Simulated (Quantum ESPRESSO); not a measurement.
# Trilayer MgCl2: surface electronic structure, part 2 of 5

Aim: the bands that angle-resolved photoemission would see on trilayer MgCl2, and the vacuum level.

Quantum ESPRESSO 7.5; DFT, PBEsol, plane waves, ultrasoft GBRV pseudopotentials, scalar-relativistic.

So far, gap on the k-mesh (eV): step 2 (relaxing the atoms) 4.94.

### Step 3. Self-consistent run

The self-consistent run comes first.

Input file scf.in:

```
&control
  calculation = 'scf'
  prefix = 'pes'
  outdir = './tmp'
  pseudo_dir = './pp'
  tprnfor = .true.
/
&system
  ibrav = 0
  nat = 9
  ntyp = 2
  ecutwfc = 40.0
  ecutrho = 200.0
  occupations = 'smearing'
  nbnd = 50
  smearing = 'fd'
  degauss = 0.00147
/
&electrons
  conv_thr = 5.4e-08
  mixing_beta = 0.3
  electron_maxstep = 120
  mixing_mode = 'local-TF'
/
ATOMIC_SPECIES
Cl 35.4500 cl_pbesol_v1.4.uspp.F.UPF
Mg 24.3050 mg_pbesol_v1.4.uspp.F.UPF
CELL_PARAMETERS angstrom
 3.933483200 0.000000000 0.000000000
 0.000000000 3.933483200 0.000000000
 0.000000000 0.000000000 28.990612950
ATOMIC_POSITIONS crystal
Cl 0.000000000 0.500000000 0.713485270
Mg 0.500000000 0.500000000 0.668621200
Cl 0.500000000 0.000000000 0.624192670
Cl 0.000000000 0.500000000 0.544530800
Mg 0.500000000 0.500000000 0.500000000
Cl 0.500000000 0.000000000 0.455469200
Cl 0.000000000 0.500000000 0.375807330
Mg 0.500000000 0.500000000 0.331378800
Cl 0.500000000 0.000000000 0.286514730
K_POINTS automatic
8 8 1 0 0 0
```

The run is started by

```
OMP_NUM_THREADS=1 mpirun -n 4 pw.x -nk 4 -in scf.in > scf.out
```

What it wrote:

```text
[banner, memory and clock lines left out]
Program PWSCF v.7.5 starts

          URL

     Message from routine setup:
     using ibrav=0 with symmetry is DISCOURAGED, use correct ibrav instead

     G-vector sticks info

     bravais-lattice index     =            0
     lattice parameter (alat)  =       7.4332  a.u.
     unit-cell volume          =    3026.9734 (a.u.)^3
     number of atoms/cell      =            9
     number of atomic types    =            2
     number of electrons       =        72.00
     number of Kohn-Sham states=           50
     kinetic-energy cutoff     =      40.0000  Ry
     charge density cutoff     =     200.0000  Ry
     scf convergence threshold =      5.4E-08
     mixing beta               =       0.3000
     number of iterations used =            8  local-TF  mixing
     Exchange-correlation= SLA  PW   PSX  PSC
                           (   1   4  10   8   0   0   0)

     celldm(1)=   7.433206  celldm(2)=   0.000000  celldm(3)=   0.000000
     celldm(4)=   0.000000  celldm(5)=   0.000000  celldm(6)=   0.000000

     crystal axes: (cart. coord. in units of alat)
               a(1) = (   1.000000   0.000000   0.000000 )
               a(2) = (   0.000000   1.000000   0.000000 )
               a(3) = (   0.000000   0.000000   7.370214 )

     reciprocal axes: (cart. coord. in units 2 pi/alat)
               b(1) = (  1.000000  0.000000  0.000000 )
               b(2) = (  0.000000  1.000000  0.000000 )
               b(3) = (  0.000000  0.000000  0.135681 )

     PseudoPot. # 1 for Cl read from file:
     ./pp/cl_pbesol_v1.4.uspp.F.UPF
     Pseudo is Ultrasoft + core correction, Zval =  7.0
     Generated by new atomic code, or converted to UPF format
     Using radial grid of  909 points,  6 beta functions with:
                l(1) =   0
                l(2) =   0
                l(3) =   1
                l(4) =   1
                l(5) =   2
                l(6) =   2
     Q(r) pseudized with  8 coefficients,  rinner =    1.300   1.300   1.300
                                                       1.300   1.300

     PseudoPot. # 2 for Mg read from file:
     ./pp/mg_pbesol_v1.4.uspp.F.UPF
     Pseudo is Ultrasoft, Zval = 10.0
     Generated by new atomic code, or converted to UPF format
     Using radial grid of  821 points,  7 beta functions with:
                l(1) =   0
                l(2) =   0
                l(3) =   0
                l(4) =   1
                l(5) =   1
                l(6) =   2
                l(7) =   2
     Q(r) pseudized with  8 coefficients,  rinner =    1.200   1.200   1.200
                                                       1.200   1.200

     atomic species   valence    mass     pseudopotential
     Cl                7.00    35.45000     Cl( 1.00)
     Mg               10.00    24.30500     Mg( 1.00)

      8 Sym. Ops. (no inversion) found

   Cartesian axes

     site n.     atom                  positions (alat units)
         1        Cl     tau(   1) = (   0.0000000   0.5000000   5.2585391  )
         2        Mg     tau(   2) = (   0.5000000   0.5000000   4.9278813  )
         3        Cl     tau(   3) = (   0.5000000   0.0000000   4.6004336  )
         4        Cl     tau(   4) = (   0.0000000   0.5000000   4.0133085  )
         5        Mg     tau(   5) = (   0.5000000   0.5000000   3.6851070  )
         6        Cl     tau(   6) = (   0.5000000   0.0000000   3.3569055  )
         7        Cl     tau(   7) = (   0.0000000   0.5000000   2.7697804  )
         8        Mg     tau(   8) = (   0.5000000   0.5000000   2.4423327  )
         9        Cl     tau(   9) = (   0.5000000   0.0000000   2.1116749  )

     number of k points=    15  Fermi-Dirac smearing, width (Ry)=  0.0015
                       cart. coord. in units 2pi/alat
        k(    1) = (   0.0000000   0.0000000   0.0000000), wk =   0.0312500
        k(    2) = (   0.0000000   0.1250000   0.0000000), wk =   0.1250000
        k(    3) = (   0.0000000   0.2500000   0.0000000), wk =   0.1250000
        k(    4) = (   0.0000000   0.3750000   0.0000000), wk =   0.1250000
        k(    5) = (   0.0000000  -0.5000000   0.0000000), wk =   0.0625000
        k(    6) = (   0.1250000   0.1250000   0.0000000), wk =   0.1250000
        k(    7) = (   0.1250000   0.2500000   0.0000000), wk =   0.2500000
        k(    8) = (   0.1250000   0.3750000   0.0000000), wk =   0.2500000
        k(    9) = (   0.1250000  -0.5000000   0.0000000), wk =   0.1250000
        k(   10) = (   0.2500000   0.2500000   0.0000000), wk =   0.1250000
        k(   11) = (   0.2500000   0.3750000   0.0000000), wk =   0.2500000
        k(   12) = (   0.2500000  -0.5000000   0.0000000), wk =   0.1250000
        k(   13) = (   0.3750000   0.3750000   0.0000000), wk =   0.1250000
        k(   14) = (   0.3750000  -0.5000000   0.0000000), wk =   0.1250000
        k(   15) = (  -0.5000000  -0.5000000   0.0000000), wk =   0.0312500

     Dense  grid:   144675 G-vectors     FFT dimensions: (  36,  36, 250)

     Smooth grid:   103325 G-vectors     FFT dimensions: (  30,  30, 225)

     Initial potential from superposition of free atoms

     starting charge      71.0993, renormalised to      72.0000

     negative rho (up, down):  9.625E-02 0.000E+00
     Starting wfcs are   39 randomized atomic wfcs +   11 random wfcs

     per-process dynamical memory:   148.7 Mb

     Self-consistent Calculation

     iteration #  1     ecut=    40.00 Ry     beta= 0.30
     Davidson diagonalization with overlap
     ethr =  1.00E-02,  avg # of iterations =  8.1

     Threshold (ethr) on eigenvalues was too large:
     Diagonalizing with lowered threshold

     Davidson diagonalization with overlap
     ethr =  4.42E-04,  avg # of iterations =  4.0

     negative rho (up, down):  9.710E-02 0.000E+00

     total energy              =    -575.80469539 Ry
     estimated scf accuracy    <       0.31634139 Ry

     iteration #  2     ecut=    40.00 Ry     beta= 0.30
     Davidson diagonalization with overlap
     ethr =  4.39E-04,  avg # of iterations =  1.1

     negative rho (up, down):  9.845E-02 0.000E+00

     total energy              =    -575.69492373 Ry
     estimated scf accuracy    <       0.20754873 Ry

     iteration #  3     ecut=    40.00 Ry     beta= 0.30
     Davidson diagonalization with overlap
     ethr =  2.88E-04,  avg # of iterations =  6.0

     negative rho (up, down):  9.548E-02 0.000E+00

     total energy              =    -575.72590387 Ry
     estimated scf accuracy    <       0.01741701 Ry

     iteration #  4     ecut=    40.00 Ry     beta= 0.30
     Davidson diagonalization with overlap
     ethr =  2.42E-05,  avg # of iterations = 11.0

     negative rho (up, down):  8.749E-02 0.000E+00

     total energy              =    -575.71996638 Ry
     estimated scf accuracy    <       0.01068818 Ry

     iteration #  5     ecut=    40.00 Ry     beta= 0.30
     Davidson diagonalization with overlap
     ethr =  1.48E-05,  avg # of iterations =  4.1

     negative rho (up, down):  8.832E-02 0.000E+00

     total energy              =    -575.72119606 Ry
     estimated scf accuracy    <       0.00050364 Ry

     iteration #  6     ecut=    40.00 Ry     beta= 0.30
     Davidson diagonalization with overlap
     c_bands:  1 eigenvalues not converged
     ethr =  7.00E-07,  avg # of iterations =  8.9

     negative rho (up, down):  9.290E-02 0.000E+00

     total energy              =    -575.72126752 Ry
     estimated scf accuracy    <       0.00027577 Ry

     iteration #  7     ecut=    40.00 Ry     beta= 0.30
     Davidson diagonalization with overlap
     ethr =  3.83E-07,  avg # of iterations =  6.0

     negative rho (up, down):  9.330E-02 0.000E+00

     total energy              =    -575.72129886 Ry
     estimated scf accuracy    <       0.00001934 Ry

     iteration #  8     ecut=    40.00 Ry     beta= 0.30
     Davidson diagonalization with overlap
     ethr =  2.69E-08,  avg # of iterations =  4.0

     negative rho (up, down):  9.187E-02 0.000E+00

     total energy              =    -575.72130194 Ry
     estimated scf accuracy    <       0.00000611 Ry

     iteration #  9     ecut=    40.00 Ry     beta= 0.30
     Davidson diagonalization with overlap
     ethr =  8.49E-09,  avg # of iterations =  2.0

     negative rho (up, down):  9.166E-02 0.000E+00

     total energy              =    -575.72130171 Ry
     estimated scf accuracy    <       0.00000147 Ry

     iteration # 10     ecut=    40.00 Ry     beta= 0.30
     Davidson diagonalization with overlap
     ethr =  2.04E-09,  avg # of iterations =  1.1

     negative rho (up, down):  9.167E-02 0.000E+00

     total energy              =    -575.72129797 Ry
     estimated scf accuracy    <       0.00000113 Ry

     iteration # 11     ecut=    40.00 Ry     beta= 0.30
     Davidson diagonalization with overlap
     ethr =  1.57E-09,  avg # of iterations =  5.4

     negative rho (up, down):  9.161E-02 0.000E+00

     total energy              =    -575.72129793 Ry
     estimated scf accuracy    <       0.00000016 Ry

     iteration # 12     ecut=    40.00 Ry     beta= 0.30
     Davidson diagonalization with overlap
     ethr =  2.17E-10,  avg # of iterations =  1.5

     negative rho (up, down):  9.147E-02 0.000E+00

     total energy              =    -575.72129791 Ry
     estimated scf accuracy    <       0.00000011 Ry

     iteration # 13     ecut=    40.00 Ry     beta= 0.30
     Davidson diagonalization with overlap
     ethr =  1.50E-10,  avg # of iterations =  2.0

     negative rho (up, down):  9.145E-02 0.000E+00

     End of self-consistent calculation

          k = 0.0000 0.0000 0.0000 ( 13063 PWs)   bands (ev):

   -76.5905 -76.5739 -76.5739 -43.5724 -43.5557 -43.5557 -43.5452 -43.5452
   -43.5298 -43.5298 -43.5272 -43.5272 -16.7363 -16.6219 -16.4792 -16.2757
   -16.1453 -16.0657  -5.6347  -5.4632  -5.2453  -5.0278  -5.0278  -4.9437
    -4.9437  -4.8343  -4.8343  -4.6040  -4.1739  -3.8019  -3.7254  -3.7254
    -3.6301  -3.6301  -3.5514  -3.5514   1.3924   1.8734   2.5335   2.7415
     3.1025   3.1594   4.2190   4.3925   4.7442   5.0217   5.1829   5.7972
     6.0122   6.7405

          k = 0.0000 0.1250 0.0000 ( 13001 PWs)   bands (ev):

   -76.5905 -76.5739 -76.5739 -43.5723 -43.5557 -43.5557 -43.5455 -43.5452
   -43.5301 -43.5298 -43.5275 -43.5272 -16.6972 -16.5887 -16.4543 -16.2647
   -16.1446 -16.0735  -5.6345  -5.5792  -5.4855  -5.1599  -5.0453  -4.9961
    -4.9674  -4.9200  -4.8156  -4.4846  -4.2572  -3.9394  -3.7306  -3.7060
    -3.6609  -3.6251  -3.6220  -3.5556   1.7342   2.1392   2.7146   2.9825
     3.2679   3.4483   4.3632   4.5309   4.9583   5.1516   5.3611   5.8487
     6.1106   6.6554

          k = 0.0000 0.2500 0.0000 ( 12957 PWs)   bands (ev):

   -76.5905 -76.5739 -76.5739 -43.5723 -43.5556 -43.5556 -43.5462 -43.5451
   -43.5308 -43.5297 -43.5282 -43.5271 -16.5907 -16.5003 -16.3911 -16.2404
   -16.1500 -16.1031  -6.0695  -5.9122  -5.7235  -5.3219  -5.2446  -5.0542
    -4.9155  -4.8621  -4.7685  -4.4336  -4.3606  -4.2292  -3.9097  -3.6982
[...]
6.3746   6.5754

          k = 0.0000 0.3750 0.0000 ( 12907 PWs)   bands (ev):

[...]
6.0971   6.5799

          k = 0.0000-0.5000 0.0000 ( 12894 PWs)   bands (ev):

[...]
6.3010   6.4944

          k = 0.1250 0.1250 0.0000 ( 13003 PWs)   bands (ev):

[...]
6.1518   6.3694

          k = 0.1250 0.2500 0.0000 ( 12941 PWs)   bands (ev):

[...]
6.1008   6.1762

          k = 0.1250 0.3750 0.0000 ( 12925 PWs)   bands (ev):

[...]
6.1326   6.2086

          k = 0.1250-0.5000 0.0000 ( 12876 PWs)   bands (ev):

[...]
6.2875   6.3415

          k = 0.2500 0.2500 0.0000 ( 12927 PWs)   bands (ev):

[...]
5.7670   6.1559

          k = 0.2500 0.3750 0.0000 ( 12928 PWs)   bands (ev):

[...]
6.1464   6.3594

          k = 0.2500-0.5000 0.0000 ( 12916 PWs)   bands (ev):

[...]
6.2706   6.3973

          k = 0.3750 0.3750 0.0000 ( 12912 PWs)   bands (ev):

[...]
6.3989   6.4982

          k = 0.3750-0.5000 0.0000 ( 12852 PWs)   bands (ev):

[...]
-4.4060  -4.0886  -3.8314  -3.6436   3.2217   3.2499   3.6827   3.7306
     4.2671   4.3456   4.6881   4.9762   5.1455   5.9724   6.1818   6.4165
     6.6539   6.9521

          k =-0.5000-0.5000 0.0000 ( 12860 PWs)   bands (ev):

   -76.5904 -76.5738 -76.5738 -43.5719 -43.5552 -43.5552 -43.5471 -43.5471
   -43.5317 -43.5317 -43.5291 -43.5291 -16.1800 -16.1800 -16.1740 -16.1740
   -16.1005 -16.1005  -6.7599  -6.5385  -6.2730  -5.6340  -5.3010  -5.2020
    -5.0510  -4.9861  -4.6942  -4.6942  -4.6817  -4.5536  -4.5536  -4.4130
    -4.4130  -4.2548  -3.9045  -3.6418   3.0272   3.0272   3.5455   3.5455
     4.2009   4.2009   4.5003   4.8743   5.2972   5.8104   6.1283   6.5391
     6.9822   7.4688

     the Fermi energy is    -2.8886 ev

!    total energy              =    -575.72129786 Ry
     estimated scf accuracy    <       0.00000003 Ry
     smearing contrib. (-TS)   =      -0.00000000 Ry
     internal energy E=F+TS    =    -575.72129786 Ry

     The total energy is F=E-TS. E is the sum of the following terms:
     one-electron contribution =   -3159.52301545 Ry
     hartree contribution      =    1576.84175684 Ry
     xc contribution           =    -106.19450750 Ry
     ewald contribution        =    1113.15446824 Ry

     convergence has been achieved in  13 iterations

     negative rho (up, down):  9.145E-02 0.000E+00

     Forces acting on atoms (cartesian axes, Ry/au):

     atom    1 type  1   force =     0.00000000    0.00000000    0.00152384
     atom    2 type  2   force =     0.00000000    0.00000000    0.00155760
     atom    3 type  1   force =     0.00000000    0.00000000    0.00017152
     atom    4 type  1   force =     0.00000000    0.00000000   -0.00063273
     atom    5 type  2   force =     0.00000000    0.00000000    0.00000000
     atom    6 type  1   force =     0.00000000    0.00000000    0.00063273
     atom    7 type  1   force =     0.00000000    0.00000000   -0.00017152
     atom    8 type  2   force =     0.00000000    0.00000000   -0.00155760
     atom    9 type  1   force =     0.00000000    0.00000000   -0.00152384

     Total force =     0.003218     Total SCF correction =     0.000736
     SCF correction compared to forces is large: reduce conv_thr to get better values

     XML data file, charge density, pseudopotentials, collected wavefunctions

                                        0.00s GPU  (     333 calls)
```

It took 99 s on 4 MPI ranks of Arm Neoverse V1, shared host.

This step gave:

| Quantity | Value |
| --- | --- |
| free energy | -7833.0873 eV |
| Fermi energy | -2.889 eV |

### Step 4. Planar potential and vacuum level

pp.x writes the bare plus Hartree potential and average.x takes its planar mean, whose flat part in the vacuum is the vacuum level.

Input file pp.in:

```
&inputpp
  prefix = 'pes'
  outdir = './tmp'
  filplot = 'v.dat'
  plot_num = 11
/
```

Input file average.in:

```
1
v.dat
1.0
400
3
3.779
```

The run is started by

```
OMP_NUM_THREADS=1 pp.x -in pp.in > pp.out
OMP_NUM_THREADS=1 average.x < average.in > average.out
```

What it wrote:

```text
[banner, memory and clock lines left out]
Program POST-PROC v.7.5 starts

          URL

     ./tmp/pes.save/

     IMPORTANT: XC functional enforced from input :
     Exchange-correlation= PBESOL
                           (   1   4  10   8   0   0   0)
     Any further DFT definition will be discarded
     Please, verify this is what you really want

     G-vector sticks info

     negative rho (up, down):  9.145E-02 0.000E+00

     Calling punch_plot, plot_num =  11
     Writing data to file  v.dat
     Message from routine chdens:
     namelist plot not found or invalid, exiting
```

The job ended after 2.9 s (1 MPI rank).

This step gave:

```yaml
ionisation_potential_upper_face: 8.047 eV
upper_vacuum_level_less_the_lowest_empty_level_kohn_sham_affinity: 3.108 eV
ionisation_potential_lower_face: 8.047 eV
```

The planar mean, electrostatic potential oscillates, so the rows of the table below give means over windows of 1 Å about each position, cut where the curve ends. Its maxima inside the range that stand out by 2 % of the span (Å: eV): 9.0: 0.851, 10.2: 0.742, 12.0: 6.91, 13.9: 0.768, 15.1: 0.768, 17.0: 6.91, 18.8: 0.742, 20.0: 0.851. Its minima: 8.3: -4.91, 9.6: -1.84, 10.9: -4.93, 13.3: -4.91, 14.5: -1.89, 15.7: -4.91, 18.1: -4.93, 19.4: -1.84, 20.7: -4.91.

From the valence-band maximum. Table of planar mean, electrostatic potential by z; means over each step:

z (Å), planar mean, electrostatic potential (eV) and a bar from the least value:
```
        0       8.05 ##############################
        1       8.05 ##############################
        2       8.05 ##############################
        3       8.05 ##############################
        4       8.05 ##############################
        5       8.05 ##############################
        6       8.03 ##############################
        7       7.47 ############################
        8      -0.39 #####
        9      -0.70 ####
       10      -0.56 ####
       11      -2.03 
       12       6.18 ########################
       13      -1.34 ##
       14      -0.61 ####
       15      -0.61 ####
       16      -1.27 ##
       17       6.16 ########################
       18      -2.08 
       19      -0.57 ####
       20      -0.72 ####
       21      -0.30 #####
       22       7.49 ############################
       23       8.03 ##############################
       24       8.05 ##############################
       25       8.05 ##############################
       26       8.05 ##############################
       27       8.05 ##############################
       28       8.05 ##############################
```

[end of part 2 of 5]

[Logs are printed without paths, hosts, clocks, repeated set-up lines and the standing remarks that a program may print on its own settings, such as how far it seeks lower states.]

[Hosts, paths, dates, database ids (printed as entryN), source tags and the programs' standing remarks are cut or masked in the printed files.]

[Maps of the electrostatic potential energy from the unnamed code leave out the sawtooth potential of an applied field or a dipole correction, so their vacuum need not be flat; work functions include it.]
